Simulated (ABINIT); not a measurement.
# PtSe2 (P-3m1): a self-consistent loop beyond G0W0, cycle by cycle, part 2 of 3

Aim: iterate the self-energy on PtSe2 (P-3m1) and follow the gap from cycle to cycle.

ABINIT 10.8.3; PBE and many-body steps on it, plane waves. Known limits of the many-body steps: not at the basis limit; no spin polarisation; d states lean on the start; no spin-orbit coupling; coarse k mesh.

So far. Step 5 (evGW0, cycle 1): Against G0W0 in ABINIT (3×3×2 mesh, 215 bands, screening to 163.3 eV, Godby-Needs plasmon pole), the gap moves by +0.199 eV. This first cycle still uses the starting levels; it takes the full correction, at all points of the mesh, and its linearised value is 1.540 eV. Step 6 (evGW0, cycle 2): Against the cycle before, the gap moves by −0.149 eV.

**7. evGW0, cycle 3**

Level of this step: evGW0 on PBE, plane waves, norm-conserving pseudopotentials (ABINIT).

File run.abi:

```
acell 3*1.0 Angstrom
rprim 
  3.717306547987 0.000000000003 0.000000000000
  -1.858653273996 3.219281904210 0.000000000000
  0.000000000000 0.000000000000 5.820074020000
ntypat 2
znucl 78 34
natom 3
typat 1 2 2
xred 
  0.000000000000 0.000000000000 0.000000000000
  0.666666666667 0.333333333333 0.774611840000
  0.333333333333 0.666666666667 0.225388160000
pp_dirpath "pseudos"
pseudos "Pt.upf, Se.upf"
ecut 48
ngkpt 3 3 2
nshiftk 1
shiftk 0 0 0
kptopt 1
chksymbreak 0
istwfk *1
occopt 1
irdwfk 1
optdriver 4
nband 215
gwcalctyp 10
ecutsigx 48
symsigma 1
nkptgw 6
kptgw 
  0.0000000000 0.0000000000 0.0000000000
  0.3333333333 0.0000000000 0.0000000000
  0.3333333333 0.3333333333 0.0000000000
  0.0000000000 0.0000000000 0.5000000000
  0.3333333333 0.0000000000 0.5000000000
  0.3333333333 0.3333333333 0.5000000000
bdgw 
  25 39
  25 39
  25 39
  25 39
  25 39
  25 39
ecuteps 6
irdscr 1
ppmodel 1
irdqps 1
indata_prefix "in"
outdata_prefix "out"
tmpdata_prefix "tmp"
```

On the command line:

```
$ OMP_NUM_THREADS=1 mpirun -n 4 abinit run.abi > log
```

Log:

```text
.Version 10.8.3 of ABINIT. v10.8.2 released Aug 2026.

 Symmetries : space group P-3 m 1 (#164); Bravais hP (primitive hexag.)
[... echo of the input left out ...]
== DATASET  1 ==================================================================
-   mpi_nproc: 4, omp_nthreads: 1 (-1 if OMP is not activated)

--- !DatasetInfo
iteration_state: {dtset: 1, }
dimensions: {natom: 3, nkpt: 6, mband: 215, nsppol: 1, nspinor: 1, nspden: 1, mpw: 7482, }
cutoff_energies: {ecut:  48.0, pawecutdg:  -1.0, }
[...]
.  kptgw no:  4; Maximum DeltaE = (  -0.006   0.000) for band index:  3
.  kptgw no:  5; Maximum DeltaE = (   0.008  -0.000) for band index:  4
.  kptgw no:  6; Maximum DeltaE = (   0.015  -0.000) for band index:  5

== END DATASET(S) ==============================================================
================================================================================

 -outvars: echo values of variables after computation  --------
           etotal      0.0000000000E+00
            nband         215
             nkpt           6
          spgroup         164
 [... the other variables as echoed above ...]

 Calculation completed.
```

Elapsed: 3.7 min, on 4 MPI ranks of Arm Neoverse V1, shared host; peak memory 1.8 GiB.

This step gave:

```yaml
quasiparticle_gap_on_the_mesh: 1.613 eV
gap_of_the_density_functional_on_the_mesh: 0.7429 eV
k_of_the_valence_top: 0, 0, 0
k_of_the_conduction_bottom: 0.3333, 0.3333, 0
least_direct_quasiparticle_gap_on_the_computed_points: 2.847 eV
```

Against the cycle before, the gap moves by +0.023 eV.

**8. evGW0, cycle 4**

run.abi is that of step 7.

Log:

```text
.Version 10.8.3 of ABINIT. v10.8.2 released Aug 2026.

 Symmetries : space group P-3 m 1 (#164); Bravais hP (primitive hexag.)
[... echo of the input left out ...]
== DATASET  1 ==================================================================
-   mpi_nproc: 4, omp_nthreads: 1 (-1 if OMP is not activated)

--- !DatasetInfo
iteration_state: {dtset: 1, }
dimensions: {natom: 3, nkpt: 6, mband: 215, nsppol: 1, nspinor: 1, nspden: 1, mpw: 7482, }
cutoff_energies: {ecut:  48.0, pawecutdg:  -1.0, }
[...]
.  kptgw no:  4; Maximum DeltaE = (   0.001   0.000) for band index:  3
.  kptgw no:  5; Maximum DeltaE = (  -0.001  -0.000) for band index:  4
.  kptgw no:  6; Maximum DeltaE = (  -0.002  -0.000) for band index:  4

== END DATASET(S) ==============================================================
================================================================================

 -outvars: echo values of variables after computation  --------
           etotal      0.0000000000E+00
            nband         215
             nkpt           6
          spgroup         164
 [... the other variables as echoed above ...]

 Calculation completed.
```

Elapsed: 3.6 min, on 4 MPI ranks; peak memory 1.8 GiB; 15 min of CPU time.

Numbers from this step:

```
quasiparticle gap on the mesh                         : 1.610 eV
gap of the density functional on the mesh             : 0.7429 eV
k of the valence top                                  : 0, 0, 0
k of the conduction bottom                            : 0.3333, 0.3333, 0
least direct quasiparticle gap on the computed points : 2.846 eV
```

Against the cycle before, the gap moves by −0.003 eV.

**9. Screening, 3×3×2 mesh, 215 bands, screening to 163.3 eV**

This step: RPA screening on PBE, plane waves, norm-conserving pseudopotentials.

File run.abi:

```
acell 3*1.0 Angstrom
rprim 
  3.717306547987 0.000000000003 0.000000000000
  -1.858653273996 3.219281904210 0.000000000000
  0.000000000000 0.000000000000 5.820074020000
ntypat 2
znucl 78 34
natom 3
typat 1 2 2
xred 
  0.000000000000 0.000000000000 0.000000000000
  0.666666666667 0.333333333333 0.774611840000
  0.333333333333 0.666666666667 0.225388160000
pp_dirpath "pseudos"
pseudos "Pt.upf, Se.upf"
ecut 48
ngkpt 3 3 2
nshiftk 1
shiftk 0 0 0
kptopt 1
chksymbreak 0
istwfk *1
occopt 1
irdwfk 1
optdriver 3
nband 215
ecuteps 6
inclvkb 2
awtr 1
symchi 1
gwcalctyp 10
mbpt_sciss 0.883 eV
nqptdm 1
qptdm 
  0 0 0
indata_prefix "in"
outdata_prefix "out"
tmpdata_prefix "tmp"
```

Log:

```text
.Version 10.8.3 of ABINIT. v10.8.2 released Aug 2026.

 Symmetries : space group P-3 m 1 (#164); Bravais hP (primitive hexag.)
[... echo of the input left out ...]
== DATASET  1 ==================================================================
-   mpi_nproc: 4, omp_nthreads: 1 (-1 if OMP is not activated)

--- !DatasetInfo
iteration_state: {dtset: 1, }
dimensions: {natom: 3, nkpt: 6, mband: 215, nsppol: 1, nspinor: 1, nspden: 1, mpw: 7482, }
cutoff_energies: {ecut:  48.0, pawecutdg:  -1.0, }
electrons: {nelect:   6.60000000E+01, charge:   0.00000000E+00, occopt:   1.00000000E+00, tsmear:   1.00000000E-02, }

 SCREENING: Calculation of the susceptibility and dielectric matrices

 Based on a program developped by R.W. Godby, V. Olevano, G. Onida, and L. Reining.
 Incorporated in ABINIT by V. Olevano, G.-M. Rignanese, and M. Torrent.
.Using double precision arithmetic ; gwpc =  8

[... cell and pseudopotentials left out ...]
--------------------------------------------------------------------------------

 ==== K-mesh for the wavefunctions ====
 Number of points in the irreducible wedge :     6
[... list of points left out ...]
 Together with 12 symmetry operations and time-reversal symmetry
 yields    18 points in the full Brillouin Zone.

 ==== Q-mesh for the screening function ====
 Number of points in the irreducible wedge :     6
[... list of points left out ...]
 Together with 12 symmetry operations and time-reversal symmetry
 yields    18 points in the full Brillouin Zone.

 setmesh: FFT mesh size selected  =    25x   25x   48
          total number of points  =        30000

 vcoul_init : cutoff-mode = AUXILIARY_FUNCTION
 q-points for optical limit:   1
     1)      0.000010    0.000020    0.000030

 Dielectric matrix will be calculated only for some
 selected q points provided by the user through the input variables
 nqptdm and qptdm

- screening: taking advantage of time-reversal symmetry
- Maximum band index for partially occupied states nbvw = 33
- Remaining bands to be divided among processors   nbcw = 182
- Number of bands treated by each node ~45

 rdqps: reading QP wavefunctions of the previous step
        looking for file in_QPS
 file not found, 1st iteration initialized with KS eigenelements

 screening : performing a first self-consistency
 update of the energies in W by a scissor operator
 applying a scissor operator of [eV] :   0.883

 Number of electrons calculated from density =   66.0000; Expected =   66.0000
 average of density, n =  0.140421
 r_s =    1.1935
 omega_plasma =   36.1469 [eV]

 calculating chi0 at frequencies [eV] :
  1    0.000000E+00    0.000000E+00
  2    0.000000E+00    3.614692E+01

--------------------------------------------------------------------------------
  q-point number  1        q = ( 0.000000, 0.000000, 0.000000) [r.l.u.]
--------------------------------------------------------------------------------
[... chi0 elements left out ...]
 For q-point:  0.000010 0.000020 0.000030
  dielectric constant =   9.0215
  dielectric constant without local fields =  10.9695

  Average fulfillment of the sum rule on Im[epsilon] for q-point    1 :     55.31  [%]
[... wings left out ...]
== END DATASET(S) ==============================================================
================================================================================

 -outvars: echo values of variables after computation  --------
           etotal      0.0000000000E+00
            nband         215
             nkpt           6
          spgroup         164
 [... the other variables as echoed above ...]

 Calculation completed.
```

Wall time 51 s (4 MPI ranks); peak memory 1.5 GiB.

Numbers from this step:

```
ε∞ with local fields, on this mesh, along the program's q direction : 9.021
the same without local fields                                       : 10.97
plasma frequency                                                    : 36.15 eV
plane waves in the screening matrix                                 : 313
```

This screening uses the functional's bands under a rigid shift, the mean opening of the cycle before.

**10. Screening, 3×3×2 mesh, 215 bands, screening to 163.3 eV**

This step: RPA screening on PBE from quasiparticle energies, plane waves, norm-conserving pseudopotentials.

Changes to run.abi since step 9:

```diff
@@ -30,7 +30,11 @@
 symchi 1
+irdqps 1
 gwcalctyp 10
-mbpt_sciss 0.883 eV
-nqptdm 1
+nqptdm 5
 qptdm 
-  0 0 0
+  0.3333333333 0.0000000000 0.0000000000
+  0.3333333333 0.3333333333 0.0000000000
+  0.0000000000 0.0000000000 0.5000000000
+  0.3333333333 0.0000000000 0.5000000000
+  0.3333333333 0.3333333333 0.5000000000
 indata_prefix "in"
```

File mrgscr.stdin:

```
2
merged
q0_SCR
out_SCR
1
```

On the command line:

```
$ OMP_NUM_THREADS=1 mpirun -n 4 abinit run.abi > log; mrgscr < mrgscr.stdin
```

Log:

```text
.Version 10.8.3 of ABINIT. v10.8.2 released Aug 2026.

 Symmetries : space group P-3 m 1 (#164); Bravais hP (primitive hexag.)
[... echo of the input left out ...]
== DATASET  1 ==================================================================
-   mpi_nproc: 4, omp_nthreads: 1 (-1 if OMP is not activated)

--- !DatasetInfo
iteration_state: {dtset: 1, }
dimensions: {natom: 3, nkpt: 6, mband: 215, nsppol: 1, nspinor: 1, nspden: 1, mpw: 7482, }
cutoff_energies: {ecut:  48.0, pawecutdg:  -1.0, }
[...]
q-point number  1        q = ( 0.333333, 0.000000, 0.000000) [r.l.u.]
--------------------------------------------------------------------------------
[... chi0 elements left out ...]
  Average fulfillment of the sum rule on Im[epsilon] for q-point    2 :     57.85  [%]

--------------------------------------------------------------------------------
  q-point number  2        q = ( 0.333333, 0.333333, 0.000000) [r.l.u.]
--------------------------------------------------------------------------------
[... chi0 elements left out ...]
  Average fulfillment of the sum rule on Im[epsilon] for q-point    3 :     55.98  [%]

 [... 3 further q-points ...]
```

The job ended after 62 s (4 MPI ranks; peak memory 1.4 GiB).

Numbers from this step:

```
plasma frequency                    : 36.15 eV
plane waves in the screening matrix : 313
```

This screening reads the quasiparticle levels of the cycle before.

**11. evGW, cycle 1**

This step: evGW on PBE, plane waves, norm-conserving pseudopotentials.

Changes to run.abi since step 10:

```diff
@@ -24,12 +24,10 @@
 irdwfk 1
-optdriver 3
+optdriver 4
 nband 215
-ecuteps 6
-inclvkb 2
-awtr 1
-symchi 1
-irdqps 1
 gwcalctyp 10
-nqptdm 5
-qptdm 
+ecutsigx 48
+symsigma 1
+nkptgw 6
+kptgw 
+  0.0000000000 0.0000000000 0.0000000000
   0.3333333333 0.0000000000 0.0000000000
@@ -39,2 +37,13 @@
   0.3333333333 0.3333333333 0.5000000000
+bdgw 
+  25 39
+  25 39
+  25 39
+  25 39
+  25 39
+  25 39
+ecuteps 6
+irdscr 1
+ppmodel 1
+irdqps 1
 indata_prefix "in"
```

On the command line:

```
$ OMP_NUM_THREADS=1 mpirun -n 4 abinit run.abi > log
```

Log:

```text
.Version 10.8.3 of ABINIT. v10.8.2 released Aug 2026.

 Symmetries : space group P-3 m 1 (#164); Bravais hP (primitive hexag.)
[... echo of the input left out ...]
== DATASET  1 ==================================================================
-   mpi_nproc: 4, omp_nthreads: 1 (-1 if OMP is not activated)

--- !DatasetInfo
iteration_state: {dtset: 1, }
dimensions: {natom: 3, nkpt: 6, mband: 215, nsppol: 1, nspinor: 1, nspden: 1, mpw: 7482, }
cutoff_energies: {ecut:  48.0, pawecutdg:  -1.0, }
[...]
.  kptgw no:  4; Maximum DeltaE = (  -0.072  -0.000) for band index:  1
.  kptgw no:  5; Maximum DeltaE = (   0.042   0.000) for band index:  5
.  kptgw no:  6; Maximum DeltaE = (   0.070  -0.008) for band index:  7

== END DATASET(S) ==============================================================
================================================================================

 -outvars: echo values of variables after computation  --------
           etotal      0.0000000000E+00
            nband         215
             nkpt           6
          spgroup         164
 [... the other variables as echoed above ...]

 Calculation completed.
```

It took 3.6 min on 4 MPI ranks; peak memory 1.8 GiB.

Numbers from this step:

| Property | Result |
| --- | --- |
| quasiparticle gap on the mesh | 1.700 eV |
| gap of the density functional on the mesh | 0.7429 eV |
| k of the valence top | 0, 0, 0 |
| k of the conduction bottom | 0.3333, 0.3333, 0 |
| least direct quasiparticle gap on the computed points | 2.987 eV |

Against G0W0 in ABINIT (3×3×2 mesh, 215 bands, screening to 163.3 eV, Godby-Needs plasmon pole), the gap moves by +0.160 eV.

**12. Screening, 3×3×2 mesh, 215 bands, screening to 163.3 eV**

This step: RPA screening on PBE, plane waves, norm-conserving pseudopotentials.

File run.abi:

```
acell 3*1.0 Angstrom
rprim 
  3.717306547987 0.000000000003 0.000000000000
  -1.858653273996 3.219281904210 0.000000000000
  0.000000000000 0.000000000000 5.820074020000
ntypat 2
znucl 78 34
natom 3
typat 1 2 2
xred 
  0.000000000000 0.000000000000 0.000000000000
  0.666666666667 0.333333333333 0.774611840000
  0.333333333333 0.666666666667 0.225388160000
pp_dirpath "pseudos"
pseudos "Pt.upf, Se.upf"
ecut 48
ngkpt 3 3 2
nshiftk 1
shiftk 0 0 0
kptopt 1
chksymbreak 0
istwfk *1
occopt 1
irdwfk 1
optdriver 3
nband 215
ecuteps 6
inclvkb 2
awtr 1
symchi 1
gwcalctyp 10
mbpt_sciss 1.008 eV
nqptdm 1
qptdm 
  0 0 0
indata_prefix "in"
outdata_prefix "out"
tmpdata_prefix "tmp"
```

Log:

```text
.Version 10.8.3 of ABINIT. v10.8.2 released Aug 2026.

 Symmetries : space group P-3 m 1 (#164); Bravais hP (primitive hexag.)
[... echo of the input left out ...]
== DATASET  1 ==================================================================
-   mpi_nproc: 4, omp_nthreads: 1 (-1 if OMP is not activated)

--- !DatasetInfo
iteration_state: {dtset: 1, }
dimensions: {natom: 3, nkpt: 6, mband: 215, nsppol: 1, nspinor: 1, nspden: 1, mpw: 7482, }
cutoff_energies: {ecut:  48.0, pawecutdg:  -1.0, }
[...]
[... chi0 elements left out ...]
 For q-point:  0.000010 0.000020 0.000030
  dielectric constant =   8.8219
  dielectric constant without local fields =  10.6988

  Average fulfillment of the sum rule on Im[epsilon] for q-point    1 :     55.50  [%]
[... wings left out ...]
== END DATASET(S) ==============================================================
================================================================================

 -outvars: echo values of variables after computation  --------
           etotal      0.0000000000E+00
            nband         215
             nkpt           6
          spgroup         164
 [... the other variables as echoed above ...]

 Calculation completed.
```

Run time: 49 s. Hardware: 4 MPI ranks; peak memory 1.5 GiB.

This step gave:

```yaml
eps_infinity_with_local_fields_on_this_mesh_along_the_program_s_q_direction: 8.822
the_same_without_local_fields: 10.70
plasma_frequency: 36.15 eV
plane_waves_in_the_screening_matrix: 313
```

This screening uses the functional's bands under a rigid shift, the mean opening of the cycle before.

(Continued in part 3 of 3.)

[Paths, hosts, dates, memory and timing lines, banners, echoed tables and standing remarks are left out of the program output.]

[Logs are printed without paths, hosts, clocks, repeated set-up lines and the standing remarks that a program may print on its own settings, such as how far it seeks lower states.]

[Runs of the session that timed out or met a known fault of the program may be left out.]

[Hosts, paths, dates, database ids (printed as entryN), source tags and the programs' standing remarks are cut or masked in the printed files.]

[G0W0 gaps are taken among the corrected bands and points alone; a level outside them can change the order at an edge.]

[Where the unnamed code stands beside ABINIT at settings called matched, ABINIT's density can come from a denser mesh and the files from another edition; pairs whose starting gaps differed by over 0.03 eV were left out, so agreement reads better than it is.]
